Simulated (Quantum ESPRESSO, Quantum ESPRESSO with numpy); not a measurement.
## TlBr: electron mobility, polar optical against temperature, fitted and tested on a withheld row

System: TlBr, 1 Tl and 1 Br in the cell, space group Fm-3m. Cell as run: a = 4.538, b = 4.538, c = 4.538 Å, angles 60.0, 60.0, 60.0°, 2 atoms. From the study “TlBr: polar coupling, polarons and model mobilities”.

Method: DFT LDA, scalar-relativistic, plane waves, PseudoDojo norm-conserving pseudopotentials (Quantum ESPRESSO 7.5). Settings shared by all rows: cutoff 62 Ry, fixed occupations. The relaxation-time mobilities include in-scattering, computed again from the inputs after a first pass without it. The continuum model cannot tell whether a carrier traps itself on a few atoms, as holes do in many halides and oxides. Two models stand side by side: the polaron model dresses the carrier and counts polar modes alone, while the relaxation-time model keeps the bare mass and adds acoustic and impurity scattering, so their mobilities need not agree. Hellwarth's formula also reads low where kT is well under the phonon energy, by about 3kT/2ħω. These are closed-form models on parabolic, isotropic bands, good for trends.

Models at n = N_ionised = 1e16 cm^-3; no intervalley or optical deformation scattering.

Results; the value marked ? is withheld:

```csv
temperature (K),"electron mobility, polar optical (cm²/Vs)"
100,369.0
150,197.0
200,?
300,110.0
400,93.3
500,83.0
700,70.1
```

What electron mobility, polar optical should the row at temperature = 200 K hold? Fit a suitable law to the other rows.

**Law.** Phonon-limited mobilities often follow a power of the temperature over a limited range, a straight line of ln μ against ln T. Only rows from 200 K up are used. In symbols, ln μ = c0 + c1 ln T, with electron mobility, polar optical in cm²/Vs.

**Fit.** Least squares on 4 rows: the means are 6.11525 for ln T and 4.47625 for ln μ; the sums about the means are Sxx = 0.384441 and Sxy = -0.203999. So c1 = Sxy/Sxx = -0.53064 and c0 = 4.47625 − c1 × 6.11525 = 7.7212.

```csv
temperature (K),ln T,ln μ,computed,fit,computed − fit
300,5.7038,4.7005,110.0,109.35,0.65
400,5.9915,4.5358,93.3,93.87,-0.57
500,6.2146,4.4188,83.0,83.39,-0.39
700,6.5511,4.2499,70.1,69.75,0.35
```

The exponent is c1 = -0.531, so μ goes as T^-0.53 over this range.

**Prediction.** At temperature = 200 K, ln T = 5.2983, the fit gives ln μ = 4.9097, so the law predicts 135.60 cm²/Vs. The computed value is 147.0 cm²/Vs, 11.40 above the prediction (8.4 % of it). The row lies beyond the fitted rows, so this is an extrapolation.

So the prediction fails: the law follows the fitted rows but not this one.

Wall times in the study that this comes from, which may hold more runs than are used here (LDA, TlBr, 2 atoms, cutoff 62 Ry), on shared hosts:

| program | run | k-mesh | dense mesh | hardware | runs | wall time |
| --- | --- | --- | --- | --- | --- | --- |
| Quantum ESPRESSO's pw.x | SCF | 6×6×6 | – | 4 MPI ranks of Arm Neoverse V2 | 8 | 3.9 to 6.7 s each |
| Quantum ESPRESSO's pw.x | cell relaxation | 6×6×6 | – | 4 MPI ranks of Arm Neoverse V2 | 1 | 30 s |
| Quantum ESPRESSO's pw.x | states at fixed density | 18×18×18 | 18×18×18 | 4 MPI ranks of Arm Neoverse V2 | 1 | 31 s |
| Quantum ESPRESSO's pw.x | bands at fixed density | – | – | 4 MPI ranks of Arm Neoverse V2 | 8 | 1.7 to 17 s each |
| Quantum ESPRESSO's ph.x | phonons by linear response | 6×6×6 | – | 4 MPI ranks of Arm Neoverse V2 | 1 | 76 s |
| Quantum ESPRESSO's dynmat.x | zone-centre modes, IR and Raman | 6×6×6 | – | 1 thread of Arm Neoverse V2 | 2 | 0.47 s each |

Each time is that of one step. Some steps read the files of earlier runs, which need not all be listed here.

[Launcher and loader lines and one remark on files are left out of these logs.]

[Logs are printed without paths, hosts, clocks, repeated set-up lines and the standing remarks that a program may print on its own settings, such as how far it seeks lower states.]

[Hosts, paths, dates, database ids (printed as entryN), source tags and the programs' standing remarks are cut or masked in the printed files.]
